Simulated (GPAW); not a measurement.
# CuCl (R3m): G0W0 with GPAW, start to end

Wanted: ground state, empty states, screening and self-energy for CuCl (R3m).

Main program and level: GPAW 26.7.0; LDA and many-body steps on it, plane waves.

## Step 1: The structure

It takes space group R3m (No. 160, trigonal). The conventional cell has a = 3.834 Å, b = 3.834 Å, c = 9.206 Å, α = 90.00°, β = 90.00°, γ = 120.00°. Cu has 4 Cl at 2.32 to 2.38 Å nearest. Nearest to Cl lie 4 Cu at 2.32 to 2.38 Å. Farther neighbours and most contacts between anions are not listed.

The cell and positions are those that the Materials Project relaxed with its own functionals (PBE, PBE+U or r2SCAN), kept fixed. This is not the form that CuCl usually takes at ambient conditions.

## Step 2: Ground state

This step: GPAW 26.7.0; DFT, LDA, plane waves, PAW.

The ground-state density comes first.

run.py

```python
import json
import numpy as np
from gpaw.mpi import world
from ase import Atoms
from gpaw import GPAW, PW, FermiDirac

atoms = Atoms(['Cu', 'Cl'],
    cell=[[1.9171589926, 1.1068722605, 3.0685595079],
      [-1.9171589926, 1.1068722605, 3.0685595079],
      [0.0000000000, -2.2137445210, 3.0685595079]],
    scaled_positions=[[0.9872940000, 0.9872940000, 0.9872940000],
      [0.2457060000, 0.2457060000, 0.2457060000]],
    pbc=(True, True, True))
calc = GPAW(mode=PW(600),
    xc='LDA',
    kpts={'size': (8, 8, 8), 'gamma': True},
    occupations=FermiDirac(0.001),
    nbands=-7,
    convergence={'density': 1e-6, 'bands': -3},
    maxiter=100,
    txt='gs.txt')
atoms.calc = calc
res = {'energy': atoms.get_potential_energy()}
kpts = calc.get_ibz_k_points()
res['kpts'] = kpts
res['eigenvalues'] = [calc.get_eigenvalues(kpt=k) for k in range(len(kpts))]
res['n_electrons'] = calc.get_number_of_electrons()
calc.write('gs.gpw')

if world.rank == 0:
    with open('result.json', 'w') as f:
        json.dump(res, f, default=lambda x: x.tolist())
```

Launch:

```sh
> mpirun -n 4 gpaw python run.py
```

Output:

```text
__  _  _
 | _ |_)|_||  |
 |__||  | ||/\| - 26.7.0

Input parameters:
  mode=PW(ecut=600.0),
  convergence={'density': 1e-06, 'bands': -3},
  kpts=MonkhorstPack(size=(8, 8, 8), gamma=True),
  maxiter=100,
  nbands=-7,
  occupations=Occupations(name='fermi-dirac', width=0.001, fixmagmom=False),
  xc=XC(name='LDA')
  [... matrices ...]
Diagonalizing LCAO Hamiltonian
Converting LCAO to pw mode

       Cu

       Cl

Atoms  # Å, Bohr magnetons
|   | symbol |         x |        y |        z |    initial magnetic moments |
| 0 |     Cu | -0.000000 | 0.000000 | 9.088711 | ( 0.0000,  0.0000,  0.0000) |
| 1 |     Cl |  0.000000 | 0.000000 | 2.261890 | ( 0.0000,  0.0000,  0.0000) |

Unit cell  # Å
| periodic |         x |         y |        z |  lengths |    angles |
|      yes |  1.917159 |  1.106872 | 3.068560 | 3.783744 | 60.886275 |
|      yes | -1.917159 |  1.106872 | 3.068560 | 3.783744 | 60.886275 |
|      yes |  0.000000 | -2.213745 | 3.068560 | 3.783744 | 60.886275 |

Number of symmetries: 6
Symmetry operations  # r_c * U_cc + t_c -> r_c
|   | kind |            matrix            |
| 0 |  E   |  1, 0, 0,  0, 1, 0,  0, 0, 1 |
| 1 |  σ   |  1, 0, 0,  0, 0, 1,  0, 1, 0 |
| 2 |  σ   |  0, 1, 0,  1, 0, 0,  0, 0, 1 |
| 3 |  C3  |  0, 1, 0,  0, 0, 1,  1, 0, 0 |
| 4 |  C3  |  0, 0, 1,  1, 0, 0,  0, 1, 0 |
| 5 |  σ   |  0, 0, 1,  0, 1, 0,  1, 0, 0 |

BZ-sampling:
  Number of BZ points: 512
  Number of IBZ points: 65

  Monkhorst-Pack size: [8, 8, 8]
  Monkhorst-Pack shift: [0.0625, 0.0625, 0.0625]

K-points  # in reciprocal-cell coordinates
|     |                                coordinates |     weight |
|   0 | (  0.00000000,   0.00000000,   0.00000000) | 0.00195312 |
|   1 | (  0.12500000,   0.00000000,  -0.12500000) | 0.01171875 |
|   2 | (  0.12500000,   0.00000000,   0.00000000) | 0.01171875 |
|   3 | (  0.12500000,   0.12500000,  -0.12500000) | 0.01171875 |
|   4 | (  0.12500000,   0.12500000,   0.00000000) | 0.01171875 |
|   5 | (  0.12500000,   0.12500000,   0.12500000) | 0.00390625 |
|   6 | (  0.25000000,  -0.12500000,  -0.12500000) | 0.01171875 |
|   7 | (  0.25000000,   0.00000000,  -0.25000000) | 0.01171875 |
|   8 | (  0.25000000,   0.00000000,  -0.12500000) | 0.02343750 |
|   9 | (  0.25000000,   0.00000000,   0.00000000) | 0.01171875 |
| ... |                                            |            |
|  64 | (  0.50000000,   0.50000000,   0.50000000) | 0.00195312 |

Plane wave coefficients: 1322
Cutoff: 600.0 eV

Spin-components: 1 (collinear spins)
Bands:           16
Projectors:      11
Spin-degeneracy: 2
Datatype:        complex128

  Storage: CPU
  Wave functions: 21_881_600 bytes (5_470_400 per core)
  Projectors: 30_087_200 bytes (7_521_800 per core)
  [... matrices ...]
Parallelization:
  kpt:    4
  domain: 1
  band:   1

Density:
  Valence electrons: 18.0
  Components: 1
  Grid points: [24 24 24]
  Charge: 0.0  # |e|

Potential:
  Grid points: [24 24 24]

species:
  Cu:
    name:    Copper
    Z:       29.0
    valence: 11
    core:    18
    charge:  0.0  # [|e|]
    compensation charges:
      type: gauss
      rc: 0.33  # [Å]
      lmax: 2
    cutoffs:
      filter: 2.06  # [Å]
      core: 2.43  # [Å]
    projectors
    | kind |    occ | energy [eV] | rcut [Å] |
    |   4s |  1.000 |      -4.857 |    1.164 |
    |   4p |  0.000 |      -0.783 |    1.164 |
    |   3d | 10.000 |      -5.324 |    1.058 |
    |    s |        |      22.354 |    1.164 |
    |    p |        |      26.429 |    1.164 |
    |    d |        |      21.887 |    1.058 |

    Using partial waves for Cu as LCAO basis

  Cl:
    name:    Chlorine
    Z:       17.0
    valence: 7
    core:    10
    charge:  0.0  # [|e|]
    compensation charges:
      type: gauss
      rc: 0.25  # [Å]
      lmax: 2
    cutoffs:
      filter: 1.40  # [Å]
      core: 1.49  # [Å]
    projectors
    | kind |    occ | energy [eV] | rcut [Å] |
    |   3s |  2.000 |     -20.688 |    0.794 |
    |   3p |  5.000 |      -8.701 |    0.794 |
    |    s |        |       6.523 |    0.794 |
    |    p |        |      18.511 |    0.794 |
    |    d |        |       0.000 |    0.794 |

    Using partial waves for Cl as LCAO basis

Reference energy: -57470.226681  # eV

eigensolver:
  PPCG
  Converge bands: -3
  niter=2

density mixing:
  MSR1-Mixer
  Pratt-step length: 0.05
  Maximum mixing coefficient: 0.75
  Old densities: 10
  SVD Regularization: 0.005
  Good broyden scale: 1.0
  Trust region scale: 1.0
  Backstep threshold: 4.0
  History deletion threshold: 6.0
  Fourier metric: weight=20.0, sigma=0.015

occupation numbers:
  Fermi-Dirac:
    width: 0.0010  # eV

poisson solver:
  ecut: 4800.0  # eV

xc functional:
  name: None

Initialization done in: 0.831 s

convergence criteria:
- Maximum integral of absolute [dens]ity change: 1e-06 electrons / valence electron
- Maximum [total energy] change in last 3 cyles: 0.0005 eV / valence electron
- Maximum integral of absolute [eigenst]ate change: 4e-08 eV^2 / valence electron
maximum number of iterations: 100

SCF iterations
|iter     |     time |      energy | eigst |  dens |
|iter:   1|  |   -7.857725 | +1.30 |       |
|iter:   2|  |   -7.812906 | -0.40 | -1.39 |
|iter:   3|  |   -7.679461 | -1.40 | -1.47 |
|iter:   4|  |   -7.672370 | -3.12 | -1.80 |
|iter:   5|  |   -7.667706 | -3.42 | -1.99 |
|iter:   6|  |   -7.667568c| -4.47 | -2.72 |
|iter:   7|  |   -7.667568c| -6.03 | -3.55 |
|iter:   8|  |   -7.667568c| -6.79 | -3.90 |
|iter:   9|  |   -7.667568c| -7.30 | -5.20 |
|iter:  10|  |   -7.667568c| -7.94c| -5.54 |
|iter:  11|  |   -7.667568c| -8.64c| -6.28c|

Converged in 11 steps
SCF loop duration: 5.378 s (0.489 s/step)
Energy contributions relative to reference atoms: (reference = -57470.226681)
  [... matrices ...]
Energy contributions:
  Kinetic:           0.829573
  Coulomb:          -1.629329
  Zero:              0.015353
  External:          0.000000
  Xc:               -6.883165
  Entropy:          -0.000000
  Spinorbit:         0.000000
  ----------------------------
  Free energy:      -7.667568
  Extrapolated:     -7.667568

dipole moment: (0.000000, -0.000000, 13.186780)  # |e|*Ang

Fermi level: 4.396
Eigenvalues  # (at kpt = [0.000, 0.000, 0.000])
| band index |      eig [eV] | occ [0-2] |
|          0 |       -12.871 |     2.000 |
|          1 |        -0.951 |     2.000 |
|          2 |        -0.951 |     2.000 |
|          3 |        -0.705 |     2.000 |
|          4 |         2.429 |     2.000 |
|          5 |         2.429 |     2.000 |
|          6 |         3.928 |     2.000 |
|          7 |         4.056 |     2.000 |
|          8 |         4.056 |     2.000 |
|          9 |         4.468 |     0.000 |
|         10 |        10.532 |     0.000 |
|         11 |        10.532 |     0.000 |
|         12 |        10.851 |     0.000 |
|         13 |        15.529 |     0.000 |
|         14 |        15.529 |     0.000 |
|         15 |        16.552 |     0.000 |

Gap: 0.411 eV
Transition (v -> c):
  (s=0, k=0, n=8, [0.00, 0.00, 0.00]) -> (s=0, k=0, n=9, [0.00, 0.00, 0.00])
No difference between direct/indirect transitions
# Writing to gs.gpw (mode='')
  [... matrices ...]
```

Wall time 7.5 s (4 MPI ranks of Arm Neoverse V2, shared host); peak memory 0.67 GiB; 30 s of CPU time.

Numbers from this step:

```
total energy               : -7.668 eV
gap                        : 0.4114 eV
k of the valence top       : 0, 0, 0
k of the conduction bottom : 0, 0, 0
least direct gap           : 0.4114 eV
```

The gap is direct, at Γ.

## Step 3: Bands along the symmetry lines

Levels along a band path, at the cheap level, show where the edges lie and whether the meshes to come will hold them.

run.py

```python
import json
import numpy as np
from gpaw.mpi import world
from gpaw import GPAW

path = [[0.000000, 0.000000, 0.000000],
    [0.062500, 0.062500, 0.062500],
    [0.125000, 0.125000, 0.125000],
    [0.187500, 0.187500, 0.187500],
    [0.250000, 0.250000, 0.250000],
    [0.312500, 0.312500, 0.312500],
    [0.375000, 0.375000, 0.375000],
    [0.437500, 0.437500, 0.437500],
    [0.500000, 0.500000, 0.500000],
    [0.530824, 0.469176, 0.500000],
    [0.561648, 0.438352, 0.500000],
    [0.592471, 0.407529, 0.500000],
    [0.623295, 0.376705, 0.500000],
    [0.654119, 0.345881, 0.500000],
    [0.684943, 0.315057, 0.500000],
    [0.715767, 0.284233, 0.500000],
    [0.746590, 0.253410, 0.500000],
    [0.500000, -0.253410, 0.253410],
    [0.500000, -0.221733, 0.221733],
    [0.500000, -0.190057, 0.190057],
    [0.500000, -0.158381, 0.158381],
    [0.500000, -0.126705, 0.126705],
    [0.500000, -0.095029, 0.095029],
    [0.500000, -0.063352, 0.063352],
    [0.500000, -0.031676, 0.031676],
    [0.500000, 0.000000, 0.000000],
    [0.437500, 0.000000, 0.000000],
    [0.375000, 0.000000, 0.000000],
    [0.312500, 0.000000, 0.000000],
    [0.250000, 0.000000, 0.000000],
    [0.187500, 0.000000, 0.000000],
    [0.125000, 0.000000, 0.000000],
    [0.062500, 0.000000, 0.000000],
    [0.000000, 0.000000, 0.000000],
    [0.047088, -0.047088, 0.000000],
    [0.094176, -0.094176, 0.000000],
    [0.141264, -0.141264, 0.000000],
    [0.188352, -0.188352, 0.000000],
    [0.235441, -0.235441, 0.000000],
    [0.282529, -0.282529, 0.000000],
    [0.329617, -0.329617, 0.000000],
    [0.376705, -0.376705, 0.000000],
    [0.623295, 0.000000, 0.376705],
    [0.607883, 0.000000, 0.392117],
    [0.592471, 0.000000, 0.407529],
    [0.577059, 0.000000, 0.422941],
    [0.561648, 0.000000, 0.438352],
    [0.546236, 0.000000, 0.453764],
    [0.530824, 0.000000, 0.469176],
    [0.515412, 0.000000, 0.484588],
    [0.500000, 0.000000, 0.500000],
    [0.437500, 0.000000, 0.437500],
    [0.375000, 0.000000, 0.375000],
    [0.312500, 0.000000, 0.312500],
    [0.250000, 0.000000, 0.250000],
    [0.187500, 0.000000, 0.187500],
    [0.125000, 0.000000, 0.125000],
    [0.062500, 0.000000, 0.062500],
    [0.000000, 0.000000, 0.000000]]
calc = GPAW('gs.gpw').fixed_density(kpts=path,
    symmetry='off',
    nbands=19,
    convergence={'bands': 15},
    txt='bands.txt')
res = {}
kpts = calc.get_ibz_k_points()
res['kpts'] = kpts
res['eigenvalues'] = [calc.get_eigenvalues(kpt=k) for k in range(len(kpts))]
res['n_electrons'] = calc.get_number_of_electrons()

if world.rank == 0:
    with open('result.json', 'w') as f:
        json.dump(res, f, default=lambda x: x.tolist())
```

Launch:

```sh
> mpirun -n 4 gpaw python run.py
```

Output:

```text
Diagonalizing LCAO Hamiltonian
Converting LCAO to pw mode
convergence criteria:
- Maximum integral of absolute [eigenst]ate change: 4e-08 eV^2 / valence electron
maximum number of iterations: 100

SCF iterations
|iter     |     time |      energy | eigst |  dens |
|iter:   1|  |             | +1.81 |       |
|iter:   2|  |             | +0.20 |       |
|iter:   3|  |             | -0.53 |       |
[...]
|iter:   7|  |             | -5.36 |       |
|iter:   8|  |             | -6.56 |       |
|iter:   9|  |             | -7.52c|       |
SCF steps: 9
  __  _  _
 | _ |_)|_||  |
 |__||  | ||/\| - 26.7.0

Input parameters:
  mode=PW(ecut=600.0),
  convergence={'bands': 15},
  gpts=array([24, 24, 24]),
  kpts=KPoints(kpts=array([[ 0.      ,  0.      ,  0.      ],
         [ 0.0625  ,  0.0625  ,  0.0625  ],
         [ 0.125   ,  0.125   ,  0.125   ],
         [ 0.1875  ,  0.1875  ,  0.1875  ],
[...]
[ 0.530824,  0.469176,  0.5     ],
         [ 0.561648,  0.438352,  0.5     ],
         [ 0.592471,  0.407529,  0.5     ],
[...]
[ 0.5     , -0.221733,  0.221733],
         [ 0.5     , -0.190057,  0.190057],
         [ 0.5     , -0.158381,  0.158381],
         [ 0.5     , -0.126705,  0.126705],
         [ 0.5     , -0.095029,  0.095029],
         [ 0.5     , -0.063352,  0.063352],
         [ 0.5     , -0.031676,  0.031676],
[...]
[ 0.329617, -0.329617,  0.      ],
         [ 0.376705, -0.376705,  0.      ],
         [ 0.623295,  0.      ,  0.376705],
         [ 0.607883,  0.      ,  0.392117],
         [ 0.592471,  0.      ,  0.407529],
[...]
[ 0.530824,  0.      ,  0.469176],
         [ 0.515412,  0.      ,  0.484588],
[...]
[ 0.125   ,  0.      ,  0.125   ],
         [ 0.0625  ,  0.      ,  0.0625  ],
         [ 0.      ,  0.      ,  0.      ]])),
  maxiter=100,
  nbands=19,
  occupations=Occupations(name='fermi-dirac', width=0.001, fixmagmom=False),
  parallel={},
  symmetry=Symmetry(point_group=False, time_reversal=False),
  xc=XC(name='LDA')
  [... matrices ...]
timing:  # [seconds]
  Total: 0.019  # ━━━━━━━━━━━━━━━━━━━━━━━━━━━━━━━━━━━━━━━━━━━━━━━━━━━━━━━━━━━
```

The job ended after 6.8 s (4 MPI ranks; peak memory 0.71 GiB).

This step gave:

* gap: 0.4114 eV
* k of the valence top: 0, 0, 0
* k of the conduction bottom: 0, 0, 0
* least direct gap: 0.4114 eV

The gap is 0.411 eV, as in the run before at this level.

Electronic bands along the path, in eV, zero at the top of the highest filled band:

| point | band 6 | band 7 | band 8 | band 9 | band 10 | band 11 | band 12 | band 13 |
| --- | --- | --- | --- | --- | --- | --- | --- | --- |
| Γ | -1.63 | -0.13 | 0.00 | 0.00 | 0.41 | 6.48 | 6.48 | 6.79 |
| halfway | -1.63 | -0.91 | -0.25 | -0.25 | 2.06 | 5.94 | 6.96 | 6.96 |
| T | -1.54 | -1.42 | -0.54 | -0.54 | 2.61 | 6.76 | 6.84 | 6.84 |
| halfway | -1.58 | -1.40 | -0.99 | -0.73 | 3.92 | 5.40 | 6.88 | 8.03 |
| H2 | -1.72 | -1.44 | -1.24 | -0.89 | 4.91 | 5.22 | 7.23 | 7.70 |
| jump to H0 | -1.72 | -1.44 | -1.24 | -0.89 | 4.91 | 5.22 | 7.23 | 7.70 |
| halfway | -1.61 | -1.44 | -1.07 | -0.76 | 4.13 | 5.54 | 6.93 | 8.19 |
| L | -1.55 | -1.50 | -0.71 | -0.61 | 2.81 | 6.68 | 7.00 | 7.18 |
| halfway | -1.63 | -0.96 | -0.34 | -0.32 | 2.12 | 5.90 | 7.13 | 7.15 |
| Γ | -1.63 | -0.13 | 0.00 | 0.00 | 0.41 | 6.48 | 6.48 | 6.79 |
| halfway | -1.59 | -1.08 | -0.84 | -0.32 | 2.96 | 5.86 | 6.64 | 7.45 |
| S0 | -1.56 | -1.49 | -1.15 | -0.99 | 4.17 | 4.97 | 7.95 | 9.14 |
| jump to S2 | -1.56 | -1.49 | -1.15 | -0.99 | 4.17 | 4.97 | 7.95 | 9.14 |
| halfway | -1.57 | -1.47 | -1.17 | -1.14 | 3.59 | 4.53 | 8.39 | 10.16 |
| F | -1.51 | -1.44 | -1.22 | -1.20 | 3.25 | 4.37 | 8.62 | 10.90 |
| halfway | -1.53 | -0.77 | -0.66 | -0.66 | 2.73 | 4.85 | 8.06 | 8.08 |
| Γ | -1.63 | -0.13 | 0.00 | 0.00 | 0.41 | 6.48 | 6.48 | 6.79 |

## Step 4: Empty states on the mesh, 4×4×4 mesh, 260 bands

The sums over transitions need many empty states on a uniform mesh; this step solves for them.

run.py

```python
import json
import numpy as np
from gpaw.mpi import world
from gpaw import GPAW

calc = GPAW('gs.gpw').fixed_density(kpts={'size': (4, 4, 4), 'gamma': True},
    parallel={'domain': 1, 'band': 1},
    txt='nscf.txt')
calc.diagonalize_full_hamiltonian(nbands=260)
calc.write('full.gpw', mode='all')
res = {}
kpts = calc.get_ibz_k_points()
res['kpts'] = kpts
res['eigenvalues'] = [calc.get_eigenvalues(kpt=k) for k in range(len(kpts))]
res['n_electrons'] = calc.get_number_of_electrons()

if world.rank == 0:
    with open('result.json', 'w') as f:
        json.dump(res, f, default=lambda x: x.tolist())
```

Launch:

```sh
> mpirun -n 4 gpaw python run.py
```

Output:

```text
Diagonalizing LCAO Hamiltonian
Converting LCAO to pw mode
convergence criteria:
- Maximum integral of absolute [eigenst]ate change: 4e-08 eV^2 / valence electron
maximum number of iterations: 100

SCF iterations
|iter     |     time |      energy | eigst |  dens |
|iter:   1|  |             | +1.32 |       |
|iter:   2|  |             | -0.01 |       |
|iter:   3|  |             | -1.01 |       |
[...]
|iter:  10|  |             | -6.69 |       |
|iter:  11|  |             | -7.34 |       |
|iter:  12|  |             | -7.94c|       |
SCF steps: 12
  __  _  _
 | _ |_)|_||  |
 |__||  | ||/\| - 26.7.0

Input parameters:
  mode=PW(ecut=600.0),
  convergence={'density': 1e-06, 'bands': -3},
  gpts=array([24, 24, 24]),
  kpts=MonkhorstPack(size=(4, 4, 4), gamma=True),
  maxiter=100,
  nbands=16,
  occupations=Occupations(name='fermi-dirac', width=0.001, fixmagmom=False),
  parallel={'domain': 1, 'band': 1},
  xc=XC(name='LDA')
Matrix size: 1315x1315
# Writing to full.gpw (mode='all')
  [... matrices ...]

timing:  # [seconds]
  Total: 8.449  # ━━━━━━━━━━━━━━━━━━━━━━━━━━━━━━━━━━━━━━━━━━━━━━━━━━━━━━━━━━━
```

Wall time 12 s (4 MPI ranks); peak memory 1.3 GiB.

Numbers from this step:

```
gap                                                           : 0.4114 eV
k of the valence top                                          : 0, 0, 0
k of the conduction bottom                                    : 0, 0, 0
least direct gap                                              : 0.4114 eV
k points computed                                             : 13
lowest point of the top converged band, above the valence top : 184.9936 eV
```

On this mesh the gap is 0.411 eV.

[end of part 1 of 2]

[Paths, hosts, dates, memory and timing lines, banners, echoed tables and standing remarks are left out of the program output.]

[Logs are printed without paths, hosts, clocks, repeated set-up lines and the standing remarks that a program may print on its own settings, such as how far it seeks lower states.]

[Runs of the session that timed out or met a known fault of the program may be left out.]

[Hosts, paths, dates, database ids (printed as entryN), source tags and the programs' standing remarks are cut or masked in the printed files.]
